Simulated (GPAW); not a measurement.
## Li2O (Fm-3m): the O K absorption edge

How does the O K edge of Li2O (Fm-3m) move when the bonds are compressed or stretched?

Calculated with GPAW 26.7.0; X-ray absorption from dipole matrix elements to empty bands, plane-wave PAW PBE.

**1. The starting structure**

It takes space group Fm-3m (No. 225, cubic). The conventional cell has a = 4.610 Å, b = 4.610 Å, c = 4.610 Å, α = 90.00°, β = 90.00°, γ = 90.00°. Nearest to O lie 8 Li at 2.00 Å. Li has 4 O at 2.00 Å nearest. Farther neighbours and most contacts between anions are not listed.

As a file:

```cif
data_structure
_symmetry_space_group_name_H-M 'P 1'
_symmetry_Int_Tables_number 1
_cell_length_a 3.2598
_cell_length_b 3.2598
_cell_length_c 3.2598
_cell_angle_alpha 60.000
_cell_angle_beta 60.000
_cell_angle_gamma 60.000
_cell_volume 24.49
loop_
_atom_site_label
_atom_site_type_symbol
_atom_site_fract_x
_atom_site_fract_y
_atom_site_fract_z
_atom_site_occupancy
O1 O 0.00000 0.00000 0.00000 1
Li2 Li 0.75000 0.75000 0.75000 1
Li3 Li 0.25000 0.25000 0.25000 1
```

**2. The field without a hole**

The ground state comes first: it tells whether the system has a gap, which decides how the excited electron is treated.

File scf.py:

```python
import numpy as np
from ase import Atoms
from ase.parallel import parprint, paropen
from gpaw import GPAW, PW, FermiDirac, Mixer, MixerDif, setup_paths
from gpaw.test import gen
setup_paths.insert(0, '.')
gen('O', name='nch1s', xcname='PBE', corehole=(1, 0, 0), write_xml=True)
from gpaw.mpi import world
world.barrier()

atoms = Atoms('OLi2',
    cell=[[0, 2.305, 2.305],
     [2.305, 0, 2.305],
     [2.305, 2.305, 0]],
    scaled_positions=[[0, 0, 0],
     [0.75, 0.75, 0.75],
     [0.25, 0.25, 0.25]],
    pbc=True)
atoms.calc = calc = GPAW(legacy_gpaw=True, mode=PW(500), xc='PBE', setups={0: 'nch1s'},
    kpts={'size': (9, 9, 9), 'gamma': True}, occupations=FermiDirac(0.05),
    charge=0, mixer=Mixer(0.1, 5, 50), maxiter=150,
    convergence={'density': 0.0001}, txt='scf.txt')
energy = atoms.get_potential_energy() + calc.get_reference_energy()
ef = calc.get_fermi_level()
out = dict(energy=energy, fermi=ef, forces=atoms.get_forces().tolist())
parprint(f'all-electron energy {energy:.4f} eV, Fermi level {ef:.4f} eV')
ev = np.array([[calc.get_eigenvalues(k, s) for k in range(len(calc.get_ibz_k_points()))] for s in range(calc.get_number_of_spins())])
out['homo'], out['lumo'], out['counts'] = ev[ev < ef].max(), ev[ev > ef].min(), sorted(set((ev < ef).sum((0, 2)).tolist()))
out['filled'] = (ev[:, 0] < ef).sum(1).tolist()
import json
with paropen('out.json', 'w') as f:
    json.dump(out, f)
```

On the command line:

```console
> OMP_NUM_THREADS=1 mpirun -n 2 gpaw python scf.py
```

Numbers of over 12 decimals in the logs are rounded to 6 here.

The log of the run:

```text
Input parameters:
  convergence: {density: 0.0001}
  kpts: {gamma: True,
         size: (9, 9, 9)}
  maxiter: 150
  mixer: {backend: pulay,
          beta: 0.1,
          method: separate,
          nmaxold: 5,
          weight: 50}
  mode: {ecut: 500.0,
         name: pw}
  occupations: {fixmagmom: False,
                name: fermi-dirac,
                width: 0.05}
  setups: {0: nch1s}
  xc: PBE

Initialize ...

[... PAW data sets ...]

Reference energy: -2446.428056  # eV

Spin-paired calculation

[... convergence settings ...]
Symmetries present (total): 48
  [... symmetry matrices ...]

729 k-points: 9 x 9 x 9 Monkhorst-Pack grid
35 k-points in the irreducible part of the Brillouin zone
       k-points in crystal coordinates                weights
   0:     0.00000000    0.00000000    0.00000000          1/729
   1:     0.11111111    0.11111111    0.00000000          6/729
   2:     0.11111111    0.11111111    0.11111111          8/729
   3:     0.22222222    0.11111111    0.11111111         12/729
   4:     0.22222222    0.22222222    0.00000000          6/729
   5:     0.22222222    0.22222222    0.11111111         24/729
   6:     0.22222222    0.22222222    0.22222222          8/729
   7:     0.33333333    0.22222222    0.11111111         24/729
   8:     0.33333333    0.22222222    0.22222222         24/729
   9:     0.33333333    0.33333333   -0.33333333         12/729
          ...
  34:     0.44444444    0.44444444    0.44444444          8/729

Wave functions: Plane wave expansion
  Cutoff energy: 500.000 eV
  Number of coefficients (min, max): 609, 634
  Pulay-stress correction: 0.000000 eV/Ang^3 (de/decut=0.000000)
  Using FFTW library
  Wavefunction extrapolation:
    Improved wavefunction reuse through dual PAW basis

Occupation numbers: Fermi-Dirac:
  width: 0.0500  # eV

Eigensolver
   Davidson(niter=2)

Densities:
  Coarse grid: 18*18*18 grid
  Fine grid: 36*36*36 grid
  Total Charge: 0.000000

Density mixing:
  Method: separate
  Backend: pulay
  Linear mixing parameter: 0.1
  old densities: 5
  Width of damping distribution: 1.1
  Damping of long wavelength oscillations: 50

[... Hamiltonian set-up ...]
Number of atoms: 3
Number of atomic orbitals: 12
Number of bands in calculation: 9
Number of valence electrons: 8
Bands to converge: occupied

... initialized

Initializing position-dependent things.

Density initialized from atomic densities
Creating initial wave functions:
  9 bands from LCAO basis set

                  Li

           Li

       O

Atomic positions and initial magnetic moments

Positions:
   0 O      0.000000    0.000000    0.000000    ( 0.0000,  0.0000,  0.0000)
   1 Li     3.457500    3.457500    3.457500    ( 0.0000,  0.0000,  0.0000)
   2 Li     1.152500    1.152500    1.152500    ( 0.0000,  0.0000,  0.0000)

Unit cell:
           periodic     x           y           z      points  spacing
  1. axis:    yes    0.000000    2.305000    2.305000    18     0.1479
  2. axis:    yes    2.305000    0.000000    2.305000    18     0.1479
  3. axis:    yes    2.305000    2.305000    0.000000    18     0.1479

  Lengths:   3.259762   3.259762   3.259762
  Angles:   60.000000  60.000000  60.000000

Effective grid spacing dv^(1/3) = 0.1613

iter:   1   -14.778763
iter:   2   -14.394516   -1.96  -0.78
iter:   3   -14.017593   -1.81  -0.88
iter:   4   -13.992910   -2.61  -1.11
iter:   5   -13.999812   -3.06  -1.63
iter:   6   -13.999229   -4.42  -2.17
iter:   7   -13.998966c  -4.93  -2.37
iter:   8   -13.998965c  -6.91  -3.76
iter:   9   -13.998966c  -7.16  -3.87
iter:  10   -13.998966c  -7.92c -4.21c

Converged after 10 iterations.

Dipole moment: (-0.000000, -0.000000, -0.000000) |e|*Ang

Energy contributions relative to reference atoms: (reference = -2446.428056)

Kinetic:        +14.457762
Potential:      -12.341607
External:        +0.000000
XC:             -16.154444
Entropy (-ST):   -0.000000
Local:           +0.039324
SIC:             +0.000000
--------------------------
Free energy:    -13.998966
Extrapolated:   -13.998966

Showing only first 2 kpts
 Kpt  Band  Eigenvalues  Occupancy
  0     2      1.40548    2.00000
  0     3      1.40548    2.00000
  0     4      6.66806    0.00000
  0     5     13.37974    0.00000

  1     2      1.21916    2.00000
  1     3      1.21924    2.00000
  1     4      7.06884    0.00000
  1     5     13.49891    0.00000

Fermi level: 2.62051

Gap: 5.064 eV
Transition (v -> c):
  (s=0, k=0, n=3, [0.00, 0.00, 0.00]) -> (s=0, k=30, n=4, [0.44, 0.44, 0.00])
Direct/indirect transitions are different
Direct gap: 5.263 eV
Transition at: (s=0, k=0, n=3, [0.00, 0.00, 0.00])

Forces in eV/Ang:
  0 O     0.00000   -0.00000   -0.00000
  1 Li    0.00000   -0.00000    0.00000
  2 Li    0.00000    0.00000    0.00000
Scalar-relativistic atomic PBE calculation for O (Oxygen, Z=8)
Core hole in 1s state (1s occupation: 2.0)
300 radial gridpoints.
|------------------------------------------------|
|------------------------------------------------|
[... the atom generator's iteration count ...]

Energy contributions:
-------------------------
Kinetic:      +74.889487
XC:            -8.275248
Potential:   -141.614183
-------------------------
Total:        -74.999944

state      eigenvalue         ekin         rmax
-----------------------------------------------
1s^2.0 :   -18.913699    29.145489        0.129
2s^2.0 :    -0.880545     3.220963        0.871
2p^4.0 :    -0.331818     2.539146        0.819
-----------------------------------------------
(units: Bohr and Hartree)

Generating PAW setup
Kinetic energy of the core from tauc = 58.337696
Cutoffs:
rc(s)=1.300
rc(p)=1.130
rc(d)=1.170
rc(vbar)=1.300
rc(comp)=1.260
rc(nct)=1.300

Kinetic energy of the core states: 58.290978
Charge: 0.0
Core electrons: 2.0
Valence electrons: 6.0
Pseudo-core charge: 0.000736
Shape function alpha=6.299
Pseudo-electron charge 5.680117
state    eigenvalue         norm
--------------------------------
2s(2) :    -0.880545     1.081993
*s    :     0.119455
2p(4) :    -0.331818     0.878848
*p    :     0.668182
*d    :     0.000000
--------------------------------

Diagonalizing with gridspacing h=0.050

state   all-electron     PAW
-------------------------------
2s:      -0.880545    -0.881653
2p:      -0.331818    -0.335594
*d:                    0.049820
*f:                    0.077145
-------------------------------
all-electron energy -2460.4270 eV, Fermi level 2.6205 eV
```

Run time: 4 s. Hardware: 2 MPI ranks of Arm Neoverse V2, shared host; peak memory 0.16 GiB.

The mesh shows a gap of 5.06 eV, so the hole is first treated in a charged cell, without the excited electron.

**3. Supercell without a hole, the energy reference**

The photon energy needs a difference of total energies, so the cell and mesh of the coming hole run are first run without a hole.

scf.py: that of step 2 with these lines changed.

```diff
@@ -10,12 +10,27 @@
 
-atoms = Atoms('OLi2',
-    cell=[[0, 2.305, 2.305],
-     [2.305, 0, 2.305],
-     [2.305, 2.305, 0]],
+atoms = Atoms('O6Li12',
+    cell=[[-2.305, -2.305, -4.61],
+     [-2.305, -2.305, 4.61],
+     [-2.305, 4.61, 2.305]],
     scaled_positions=[[0, 0, 0],
-     [0.75, 0.75, 0.75],
-     [0.25, 0.25, 0.25]],
+     [0.66666667, 0, 0.33333333],
+     [0.5, 0.5, 0],
+     [0.33333333, 0, 0.66666667],
+     [0.16666667, 0.5, 0.33333333],
+     [0.83333333, 0.5, 0.66666667],
+     [0.875, 0.625, 0],
+     [0.54166667, 0.625, 0.33333333],
+     [0.375, 0.125, 0],
+     [0.20833333, 0.625, 0.66666667],
+     [0.04166667, 0.125, 0.33333333],
+     [0.70833333, 0.125, 0.66666667],
+     [0.625, 0.875, 0],
+     [0.29166667, 0.875, 0.33333333],
+     [0.125, 0.375, 0],
+     [0.95833333, 0.875, 0.66666667],
+     [0.79166667, 0.375, 0.33333333],
+     [0.45833333, 0.375, 0.66666667]],
     pbc=True)
 atoms.calc = calc = GPAW(legacy_gpaw=True, mode=PW(500), xc='PBE', setups={0: 'nch1s'},
-    kpts={'size': (9, 9, 9), 'gamma': True}, occupations=FermiDirac(0.05),
+    kpts={'size': (3, 3, 3), 'gamma': True}, occupations=FermiDirac(0.02),
     charge=0, mixer=Mixer(0.1, 5, 50), maxiter=150,
```

The log of the run:

```text
Input parameters:
  convergence: {density: 0.0001}
  kpts: {gamma: True,
         size: (3, 3, 3)}
  maxiter: 150
  mixer: {backend: pulay,
          beta: 0.1,
          method: separate,
          nmaxold: 5,
          weight: 50}
  mode: {ecut: 500.0,
         name: pw}
  occupations: {fixmagmom: False,
                name: fermi-dirac,
                width: 0.02}
  setups: {0: nch1s}
  xc: PBE

Initialize ...

[...]
--------------------------------
2s(2) :    -0.880545     1.081993
*s    :     0.119455
2p(4) :    -0.331818     0.878848
*p    :     0.668182
*d    :     0.000000
--------------------------------

Diagonalizing with gridspacing h=0.050

state   all-electron     PAW
-------------------------------
2s:      -0.880545    -0.881653
2p:      -0.331818    -0.335594
*d:                    0.049820
*f:                    0.077145
-------------------------------
all-electron energy -14762.5722 eV, Fermi level 2.6205 eV
[key lines of the parts left out:]
Converged after 13 iterations.
Dipole moment: (0.000000, -0.000000, 0.000000) |e|*Ang
Free energy:    -84.004436
Fermi level: 2.62049
```

The job ended after 16 s (2 MPI ranks; peak memory 0.27 GiB; 32 s of CPU time).

Reference energy: -14762.572 eV with the cores included.

(Continued in part 2 of 3.)

[Banner, clock and machine lines of the logs are left out without a mark of their own.]

[Logs are printed without paths, hosts, clocks, repeated set-up lines and the standing remarks that a program may print on its own settings, such as how far it seeks lower states.]

[Hosts, paths, dates, database ids (printed as entryN), source tags and the programs' standing remarks are cut or masked in the printed files.]

[Lists of maxima count a maximum above −3 eV only where it reaches 4 % of the highest in the window and stands out from its surroundings by 2 % of it (1.5 % where it reaches 55 %); shoulders and weaker maxima are passed over, and of the rest the first, up to two pre-edge ones and the few strongest are named.]
